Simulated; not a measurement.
# Angle-resolved view of monolayer T-ZrS2

How far below the vacuum do the levels of monolayer T-ZrS2 lie, and where along the normal do they sit?

Calculated with an electronic-structure code; DFT, PBEsol, plane-wave PAW, default files, scalar-relativistic, in the first sound run; inputs show where later runs differ.

## 1. The starting structure

The cell holds 3 atoms: 2 S and 1 Zr. Cell: a = 3.630 Å, b = 3.630 Å, c = 17.916 Å, α = 90.0°, β = 90.0°, γ = 120.0°. It derives from ZrS2. How the cell was made: sheets cut from a layered crystal; 1 sheet. Regions: L1, 1 atom (1 S); L2, 1 atom (1 Zr); L3, 1 atom (1 S). Vacuum lies along c.

## 2. Relaxation

Levels and vacuum steps follow bond lengths, so the atoms are relaxed first. A dispersion term is on.

File input.yaml:

```yaml
crystal:
  lattice:
    - [3.629999041, 0.0, 0.0]
    - [-1.81499952, 3.143671385, 0.0]
    - [0.0, 0.0, 17.91564]
  atoms:
    - { symbol: S, position: [0.333333333, 0.666666667, 0.58137136] }
    - { symbol: Zr, position: [0.0, 0.0, 0.5] }
    - { symbol: S, position: [0.666666667, 0.333333333, 0.41862864] }
kpoints:
  mp_grid: { grid: [6, 6, 1] }
scf:
  occupations: { method: fermi_dirac, width: 0.02 }
  n_extra_bands: 8
hamiltonian:
  xc: pbesol
  pseudopotentials: { kind: paw }
  dispersion: d3bj
output:
  forces: true
  write_potential: true
  volumetric_format: []
relax:
  f_tol: 0.03
  max_steps: 45
```

Run with:

```bash
$ dft run input.yaml --threads 4 --pin off --max-ram 10240MiB --backend cpu --events-out ev --progress --plain --runs-dir out
```

Numbers of over 12 decimals in the logs are rounded to 6 here.

Output:

```text
scf.n_extra_bands = 8 over 12 filled bands (N_el = 24.0): the run solves 20 bands
Engine: dft, aarch64-unknown-linux-gnu
Pseudopotentials: kind: paw
Pseudopotential: S, paw, valence charge 6, recommended cutoff 420 eV (normal), S.paw
Pseudopotential: Zr, paw, valence charge 12, recommended cutoff 420 eV (normal), Zr.paw
Functional definition: PBEsol
  exchange = pbesol_x
  correlation = pbesol_c
Crystal: 3 atoms, lattice volume = 204.445 Å³
Basis set: ecut = 420 eV, 3923 PW (Γ), exchange–correlation on 50×50×240 points (8 copies of the dense FFT grid, shifted against one another)
Bands: 20, of which v1, the nominal top of the filled ones, is band 12 counted from 1 (11 counted from 0)
Symmetry: 12 space group operations
Space group: P-3m1 (ITA 164), of the structure as read, at distance tolerance 5.9e-5 Å
k-points: 7 of 36
Non-local potential: S, projectors of the file, l = 0: 2, l = 1: 2, l = 2: 2
Non-local potential: Zr, projectors of the file, l = 0: 3, l = 1: 2, l = 2: 2, l = 3: 2
PAW form: soft (Blöchl's): semilocal exchange-correlation on the pseudo side does not see the compensation charge
PAW frozen core: S, regenerated for the run's functional, and the local potential with it (the file was generated under x = pbe(κ = 0.804, μ = 0.219515), c = pbe(β = 0.066725))
PAW frozen core: Zr, regenerated for the run's functional, and the local potential with it (the file was generated under x = pbe(κ = 0.804, μ = 0.219515), c = pbe(β = 0.066725))
PAW one-centre angular grid: S, 110 points (default); XC on 64 Gauss nodes
PAW one-centre angular grid: Zr, 590 points (default); XC on 64 Gauss nodes
Initial density: superposition of atomic densities (neutral atoms: chi_scale 0, normalization atom), corrected by the library's trained network
Initial wavefunctions: pseudopotential atomic-orbital guess
Functional: x = pbesol(κ = 0.804, μ = 0.123457), c = pbesol(β = 0.046)
SCF iter   1: F=—  HF=-5903.700008 eV  |F-HF|=—  |Δ(HF+E_count)|=         —  Δρ=2.84e-3  dr2=2.99e-2  ethr=1.77e-3  ⟨swp⟩=7.6  Hψ=893  notcnv=0  defer=1
preconditioner: auto → none  [insulator: Δε(μ)=0.915 eV  Ē_g=9.656 eV  σ=0.020 eV  W_gap=1.00  n_scr=10 (ndim 8)  ℏωp=10.4 eV  f_vac=0.640  D(μ)=0.00/eV (n_scr^D=0)  ε∞_Penn≈2.2]
SCF iter   2: F=—  HF=-5903.700584 eV  |F-HF|=—  |Δ(HF+E_count)|=   5.76e-4  Δρ=2.03e-3  dr2=2.58e-2  ethr=1.25e-4  ⟨swp⟩=3.0  Hψ=304  notcnv=0  defer=19
SCF iter   3: F=—  HF=-5903.695854 eV  |F-HF|=—  |Δ(HF+E_count)|=   4.73e-3  Δρ=7.43e-4  dr2=1.94e-3  ethr=1.08e-4  ⟨swp⟩=2.4  Hψ=197  notcnv=0  defer=19
SCF iter   4: F=—  HF=-5903.695964 eV  |F-HF|=—  |Δ(HF+E_count)|=   1.10e-4  Δρ=2.94e-4  dr2=1.02e-4  ethr=8.08e-6  ⟨swp⟩=2.3  Hψ=196  notcnv=0  defer=19
SCF iter   5: F=—  HF=-5903.696199 eV  |F-HF|=—  |Δ(HF+E_count)|=   2.35e-4  Δρ=9.48e-5  dr2=8.56e-6  ethr=4.24e-7  ⟨swp⟩=2.4  Hψ=214  notcnv=0  defer=19
SCF iter   6: F=-5903.696276 eV  HF=-5903.696276 eV  |F-HF|=2.64e-7  |Δ(HF+E_count)|=   7.67e-5  Δρ=9.11e-6  dr2=1.27e-7  ethr=3.57e-8  ⟨swp⟩=12.4  Hψ=966  notcnv=0
SCF 1 converged in 6 iterations: F = -5903.696276 eV  dr2 = 1.27e-7
  greatest PAW one-centre occupation: 0.996 electrons in one spin orbital (limit 2), on the Zr atom at site 1 (counted from 0), in its partial waves of l = 0
relax step   1: F+E_penalty+E_count = -5903.69627635 eV  Δ(F+E_penalty+E_count) = +0.000e0 eV  max|allowed force component| = 1.448e-1 eV/Å  Δτ_max = 0.0000 Å  (6 SCF iters, dr2 threshold 2.25e-5 eV, accepted)
Initial density: handed on by an earlier stage of this run
Initial wavefunctions: those handed on with the density
iter 1 solved again at ethr=2.50e-5 eV; its pass at ethr=3.10e-3 eV (dr2=6.01e-3 eV) is discarded
SCF iter   1: F=—  HF=-5903.697295 eV  |F-HF|=—  |Δ(HF+E_count)|=         —  Δρ=9.01e-4  dr2=6.45e-3  ethr=2.50e-5  ⟨swp⟩=2.4  Hψ=539  notcnv=0  defer=18
preconditioner: auto → none  [insulator: Δε(μ)=1.057 eV  Ē_g=9.787 eV  σ=0.020 eV  W_gap=1.00  n_scr=10 (ndim 8)  ℏωp=10.4 eV  f_vac=0.644  D(μ)=0.00/eV (n_scr^D=0)  ε∞_Penn≈2.1]
SCF iter   2: F=—  HF=-5903.697949 eV  |F-HF|=—  |Δ(HF+E_count)|=   6.54e-4  Δρ=1.11e-3  dr2=1.01e-2  ethr=2.50e-5  ⟨swp⟩=3.0  Hψ=231  notcnv=0  defer=18
SCF iter   3: F=—  HF=-5903.695995 eV  |F-HF|=—  |Δ(HF+E_count)|=   1.95e-3  Δρ=2.43e-4  dr2=2.61e-4  ethr=2.50e-5  ⟨swp⟩=2.0  Hψ=192  notcnv=0  defer=18
SCF iter   4: F=—  HF=-5903.695922 eV  |F-HF|=—  |Δ(HF+E_count)|=   7.23e-5  Δρ=4.44e-5  dr2=2.45e-6  ethr=1.09e-6  ⟨swp⟩=2.1  Hψ=178  notcnv=0  defer=18
SCF iter   5: F=-5903.695922 eV  HF=-5903.695922 eV  |F-HF|=4.80e-8  |Δ(HF+E_count)|=   2.15e-7  Δρ=1.22e-5  dr2=1.57e-7  ethr=5.46e-9  ⟨swp⟩=11.6  Hψ=948  notcnv=0
SCF 2 converged in 5 iterations: F = -5903.695922 eV  dr2 = 1.57e-7
relax step   2: F+E_penalty+E_count = -5903.69592204 eV  Δ(F+E_penalty+E_count) = +3.543e-4 eV  max|allowed force component| = 1.594e-1 eV/Å  Δτ_max = 0.0263 Å  (5 SCF iters, dr2 threshold 1.31e-6 eV, rejected (line search))
SCF iter   1: F=—  HF=-5903.698450 eV  |F-HF|=—  |Δ(HF+E_count)|=         —  Δρ=4.63e-4  dr2=1.73e-3  ethr=7.05e-5  ⟨swp⟩=3.1  Hψ=365  notcnv=0  defer=19
preconditioner: auto → none  [insulator: Δε(μ)=1.044 eV  Ē_g=9.761 eV  σ=0.020 eV  W_gap=1.00  n_scr=10 (ndim 8)  ℏωp=10.4 eV  f_vac=0.642  D(μ)=0.00/eV (n_scr^D=0)  ε∞_Penn≈2.1]
SCF iter   2: F=—  HF=-5903.698661 eV  |F-HF|=—  |Δ(HF+E_count)|=   2.11e-4  Δρ=5.92e-4  dr2=2.88e-3  ethr=7.23e-6  ⟨swp⟩=2.3  Hψ=275  notcnv=0  defer=18
SCF iter   3: F=—  HF=-5903.698121 eV  |F-HF|=—  |Δ(HF+E_count)|=   5.40e-4  Δρ=1.36e-4  dr2=9.64e-5  ethr=7.23e-6  ⟨swp⟩=2.0  Hψ=187  notcnv=0  defer=18
SCF iter   4: F=—  HF=-5903.698101 eV  |F-HF|=—  |Δ(HF+E_count)|=   2.03e-5  Δρ=2.32e-5  dr2=7.83e-7  ethr=4.01e-7  ⟨swp⟩=2.1  Hψ=161  notcnv=0  defer=18
SCF iter   5: F=-5903.698101 eV  HF=-5903.698101 eV  |F-HF|=1.55e-8  |Δ(HF+E_count)|=   1.96e-7  Δρ=6.70e-6  dr2=4.81e-8  ethr=4.17e-10  ⟨swp⟩=11.1  Hψ=913  notcnv=0
SCF 3 converged in 5 iterations: F = -5903.698101 eV  dr2 = 4.81e-8
relax step   3: F+E_penalty+E_count = -5903.69810091 eV  Δ(F+E_penalty+E_count) = -1.825e-3 eV  max|allowed force component| = 2.625e-3 eV/Å  Δτ_max = 0.0128 Å  (5 SCF iters, accepted)
NSCF: frozen V_eff on 7 k-points
the band table was solved once a step of the walk had ended and its energy, with any forces and stress, was formed, with the checks that follow a solve (1235 applications of the Hamiltonian). They found nothing against the state; the energy, forces and stress were not computed again (output.eigenvalues in the input reference)
SCF converged after 5 iterations
Free energy (F): -5903.698101 eV
Harris-Foulkes:  -5903.698101 eV  (|F-HF|=1.55e-8)
Internal energy: -5903.698101 eV  (E = F + TS)
E sigma→0 (E₀):  -5903.698101 eV
Fermi energy:    -1.444418 eV
--- Per-component energies (eV) ---
  E_band       = -378.542096
  E_kinetic    = 547.146724
  E_local      = -9161.994674  (includes V_loc(G=0)·N_el)
  E_nonlocal   = 136.625711
  E_hartree    = 4278.143932
  E_xc         = -353.538240
  E_vxc        = -366.031666  (∫ρ·V_xc dr)
  E_paw        = -4067.739627  (= ΣΔE_a)
  E_vpaw       = -90.575826  (= ΣTr[D̂ρ^β])
  E_aug_tail   = 0.000025  (compensation charges beyond the density's cutoff)
  E_ewald      = 2717.964529
  E_disp       = -0.596100  (pairwise vdW)
  E_core_change = 0.289619  (= ΣΔE_core)
  E_smearing   = -0.000000  (= −TS)
  E_closure    = 0.000000  (closes the sum)
  Σ components = -5903.698101   (vs F -5903.698101, Δ=0.00e0)
--- Forces (eV/Å), atoms counted from 1 ---
  atom   1  S     -0.00000000    -0.00000000     0.00262500
  atom   2  Zr     0.00000000    -0.00000000     0.00000000
  atom   3  S     -0.00000000     0.00000000    -0.00262500
  max |Σ_I F_I| component: 3.70e-17 eV/Å
--- Band table (eV; the first three rows and the last of 7) ---
  k-point 0: bands = [... 8 lower, -4.6708, -2.8817, -1.9573, -1.9573, -0.3448, -0.3448, 0.6008, 3.3578, ... 4 higher]
  k-point 1: bands = [... 8 lower, -4.5131, -3.4270, -2.5654, -2.4311, -0.3386, 0.4351, 0.9817, 2.5567, ... 4 higher]
  k-point 2: bands = [... 8 lower, -4.4449, -4.3876, -2.9510, -2.7984, -0.7419, 1.2106, 1.5285, 3.3091, ... 4 higher]
  k-point 6: bands = [... 8 lower, -5.1739, -3.8491, -3.8491, -3.5865, 0.4167, 1.2156, 1.2156, 3.4470, ... 4 higher]
--- Relaxed structure (3 steps of the walk, 2 accepted, 0 SCFs on fresh bases) ---
  F+E_penalty+E_count = -5903.69810091 eV   max|allowed force component| = 2.625e-3 eV/Å
  atoms:
    - { symbol: S, position: [0.333333, 0.666667, 0.580656] }
    - { symbol: Zr, position: [0, 0, 0.500000] }
    - { symbol: S, position: [0.666667, 0.333333, 0.419344] }
```

Elapsed: 1.9 s, on 4 threads of Arm Neoverse V2, shared host; peak memory 0.41 GiB; 5.8 s of CPU time.

The steps of the relaxation:

| step | energy less that of the first step (eV) | largest force component (eV/Å) |
| --- | --- | --- |
| 1 | 0.0000 | 0.1448 |
| 2 | 0.0004 | 0.1594 |
| 3 | -0.0018 | 0.0026 |

Relaxation step 2 was tried and not accepted.

Forces are held to the 12 operations that the run works with; a distortion that breaks them can't arise in this run.

The atoms that moved most (Å):

| atom | dx | dy | dz | length |
| --- | --- | --- | --- | --- |
| S1 | 0.000 | 0.000 | -0.013 | 0.013 |
| S3 | 0.000 | 0.000 | 0.013 | 0.013 |

The relaxed structure:

```xyz
3
Lattice="3.6300 0.0000 0.0000 -1.8150 3.1437 0.0000 0.0000 0.0000 17.9156" Properties=species:S:1:pos:R:3
S     0.0000    2.0958   10.4028
Zr    0.0000    0.0000    8.9578
S     1.8150    1.0479    7.5128
```

A gap read on the k-mesh alone can miss the band edges.

Numbers from this step:

- free energy: -5903.6981 eV
- Fermi energy: -1.444 eV
- symmetry operations: 12
- gap on the k-mesh: 1.034 eV
- ionisation potential, upper face: 6.372 eV
- upper vacuum level less the lowest empty level (Kohn–Sham affinity): 5.338 eV
- ionisation potential, lower face: 6.372 eV

The relaxation ends 0.6 meV an atom lower, with a largest force component of 0.0026 eV/Å.

## 3. Layer-resolved bands, DOS and potential

The main run: bands along the zone's path, the projected DOS and the planar potential.

File input.yaml:

```yaml
crystal:
  lattice:
    - [3.6299990409, -3.0e-10, 0.0]
    - [-1.8149995202, 3.1436713853, 0.0]
    - [0.0, 0.0, 17.91564]
  atoms:
    - { symbol: S, position: [0.3333333333, 0.6666666667, 0.5806555874] }
    - { symbol: Zr, position: [0.0, 0.0, 0.5] }
    - { symbol: S, position: [0.6666666667, 0.3333333333, 0.4193444126] }
kpoints:
  mp_grid: { grid: [12, 12, 1] }
scf:
  occupations: { method: fermi_dirac, width: 0.02 }
  n_extra_bands: 8
hamiltonian:
  xc: pbesol
  pseudopotentials: { kind: paw }
output:
  forces: true
  write_potential: true
  volumetric_format: []
  efg: { contact_densities: true }
  dos:
    projected: true
    de: 0.05
    e_range: [-30, 12]
    method: { smearing: { sigma: 0.12, scheme: gaussian } }
  eigenstates:
    kpoints:
      - [0.33333333, 0.33333333, 0.0]
      - [0.31666667, 0.31666667, 0.0]
      - [0.3, 0.3, 0.0]
      - [0.28333333, 0.28333333, 0.0]
      - [0.26666667, 0.26666667, 0.0]
      - [0.25, 0.25, 0.0]
      # [... 40 more points ...]
      - [0.36666667, 0.26666667, 0.0]
      - [0.35, 0.3, 0.0]
    e_range: [-8.0, 6.0]
    unfold:
      supercell_matrix: [[1, 0, 0], [0, 1, 0], [0, 0, 1]]
      layers:
        axis: 3
        edges: [0.196076, 0.439508, 0.46651, 0.53349, 0.560492, 0.803924]
```

Output:

```text
[...]
Zr: output.efg is read without spin–orbit coupling, which moves field gradients at and beside such atoms by some per cent and up to a factor of two; PAW files take it under magnetization.noncollinear and magnetization.spin_orbit
[...]
Crystal: 3 atoms, lattice volume = 204.445 Å³
Basis set: ecut = 420 eV, 3923 PW (Γ), exchange–correlation on 50×50×240 points (8 copies of the dense FFT grid, shifted against one another)
Bands: 20, of which v1, the nominal top of the filled ones, is band 12 counted from 1 (11 counted from 0)
Symmetry: 12 space group operations
[...]
k-points: 19 of 144
[...]
SCF iter   1: F=—  HF=-5903.120142 eV  |F-HF|=—  |Δ(HF+E_count)|=         —  Δρ=3.10e-3  dr2=3.63e-2  ethr=1.77e-3  ⟨swp⟩=8.4  Hψ=2524  notcnv=0
[...]
SCF iter   7: F=-5903.113802 eV  HF=-5903.113802 eV  |F-HF|=4.19e-9  |Δ(HF+E_count)|=   2.24e-7  Δρ=1.96e-6  dr2=6.68e-9  ethr=4.17e-10  ⟨swp⟩=19.6  Hψ=3283  notcnv=0
SCF 1 converged in 7 iterations: F = -5903.113802 eV  dr2 = 6.68e-9
[...]
NSCF: frozen V_eff on 48 k-points
SCF converged after 7 iterations
Free energy (F): -5903.113802 eV
[...]
Internal energy: -5903.113802 eV  (E = F + TS)
E sigma→0 (E₀):  -5903.113802 eV
Fermi energy:    -1.446987 eV
[...]
--- Forces (eV/Å), atoms counted from 1 ---
  atom   1  S     -0.00000000    -0.00000000     0.04964197
  atom   2  Zr     0.00000000     0.00000000     0.00000000
  atom   3  S      0.00000000     0.00000000    -0.04964197
  max |Σ_I F_I| component: 1.58e-30 eV/Å
--- PAW observables at the nuclei: V_zz in 10²¹ V/m², potentials from the cell's mean, atoms counted from 1 ---
  atom   1  S  V_zz =    -0.368903   η = 0.0000   by run symmetry: allowed
            electrostatic potential = -1624.497726 V   contact ρ = 19700.987876 e/Å³
  atom   2  Zr V_zz =    -1.372106   η = 0.0000   by run symmetry: allowed
            electrostatic potential = -5910.910556 V   contact ρ = 489715.313246 e/Å³
  atom   3  S  V_zz =    -0.368903   η = 0.0000   by run symmetry: allowed
            electrostatic potential = -1624.497726 V   contact ρ = 19700.987876 e/Å³
--- Band table (eV; the first three rows and the last of 19) ---
  k-point 0: bands = [... 8 lower, -4.6721, -2.8854, -1.9624, -1.9624, -0.3400, -0.3400, 0.6053, 3.3582, ... 4 higher]
  k-point 1: bands = [... 8 lower, -4.6263, -2.7036, -2.4596, -2.1829, -0.2644, -0.0721, 0.7125, 2.9569, ... 4 higher]
  k-point 2: bands = [... 8 lower, -4.5146, -3.4300, -2.5688, -2.4350, -0.3351, 0.4384, 0.9854, 2.5580, ... 4 higher]
  k-point 18: bands = [... 8 lower, -5.1765, -3.8512, -3.8512, -3.5901, 0.4223, 1.2185, 1.2185, 3.4500, ... 4 higher]
```

Wall time 4.7 s (4 threads); peak memory 0.5 GiB.

Numbers from this step:

* free energy: -5903.1138 eV
* Fermi energy: -1.447 eV
* gap on the k-mesh: 1.042 eV
* zero of energy: valence-band maximum
* share of occupied states in no projected shell: 0.0063 of the occupied states in the window
* ionisation potential, upper face: 6.377 eV
* upper vacuum level less the lowest empty level (Kohn–Sham affinity): 5.335 eV
* ionisation potential, lower face: 6.377 eV

A(k,E), total over k along the path and E. Zero: valence-band maximum.

Ten even steps from '_' (0.0 eV⁻¹) to '@' (3.9 eV⁻¹), each cell a mean:
```
____::--======****==--______::======--______________________
______________________________________________..____________
::--======----::__________________..::==**########%%##++--::
**++--::______..--==::______..--==**++--::____________::****
==--====**++==--..__::--------::==..__________________..====
______..::::==++####%%##**##%%**::__________________----____
______________________..::..____::--======::::::----..______
__________________________________________..::::..__________
______________________::==--________________________________
____________--====++##++--++****++==--______________________
______::--::__..==++++======++==--==++##****++++==..________
======..____----==..__________..::________::::::==##++======
@@@@%%%%@@%%++--________________::--____..::......--##%%%%@@
__..++++====--==--==++******++====++######**##%%##++====..__
%%**--::--**%%##++====......================------======**%%
****++++**==::..--==--==--==--==------==::____________::++**
________________________..______________::==--::----==::____
______________________________________________..____________
____________________________________________________________
____________________________________________________________
____________________________________________________________
____________________________________________________________
```
Columns: k along the path (Å⁻¹) from 0 to 2.73; rows upwards: E (eV) from -7.18 to 4.86.

A(k,E), top over k along the path and E. Zero: valence-band maximum.

Values in eV⁻¹, 12 rows by 16 columns, each cell a mean:
```
0.02 0.12 0.20 0.25 0.35 0.19 0.03 0.11 0.26 0.21 0.04 0.01 0.01 0.01 0.02 0.01
0.23 0.09 0.06 0.10 0.15 0.05 0.02 0.02 0.10 0.21 0.20 0.12 0.07 0.09 0.14 0.23
0.11 0.24 0.30 0.32 0.30 0.29 0.21 0.26 0.22 0.08 0.01 0.01 0.01 0.01 0.09 0.11
0.01 0.01 0.01 0.02 0.04 0.13 0.17 0.17 0.15 0.16 0.18 0.18 0.21 0.18 0.08 0.01
0.01 0.01 0.01 0.02 0.02 0.06 0.54 0.25 0.03 0.02 0.02 0.02 0.02 0.01 0.01 0.01
0.02 0.11 0.29 0.33 0.58 0.81 0.44 0.64 0.66 0.59 0.52 0.44 0.38 0.17 0.04 0.02
0.89 0.71 0.52 0.54 0.37 0.05 0.03 0.03 0.21 0.15 0.07 0.19 0.23 0.51 0.76 0.86
0.28 0.47 0.38 0.46 0.31 0.41 0.34 0.38 0.37 0.56 0.71 0.72 0.80 0.75 0.45 0.29
0.66 0.48 0.56 0.36 0.38 0.25 0.25 0.24 0.27 0.27 0.27 0.17 0.04 0.09 0.46 0.65
0.01 0.01 0.01 0.01 0.01 0.01 0.01 0.01 0.01 0.01 0.01 0.14 0.22 0.22 0.03 0.01
0.00 0.00 0.00 0.00 0.00 0.00 0.00 0.00 0.00 0.00 0.00 0.00 0.01 0.00 0.00 0.00
0.00 0.00 0.00 0.00 0.00 0.00 0.00 0.00 0.00 0.00 0.00 0.00 0.00 0.00 0.00 0.00
```
Columns: k along the path (Å⁻¹) from 0 to 2.73; rows upwards: E (eV) from -7.18 to 4.86.

(Part 1 of 3 ends here.)

[Logs are printed without paths, hosts, clocks, repeated set-up lines and the standing remarks that a program may print on its own settings, such as how far it seeks lower states.]

[Hosts, paths, dates, database ids (printed as entryN), source tags and the programs' standing remarks are cut or masked in the printed files.]

[Maps of the electrostatic potential energy from the program leave out the sawtooth potential of an applied field or a dipole correction, so their vacuum need not be flat; work functions include it.]
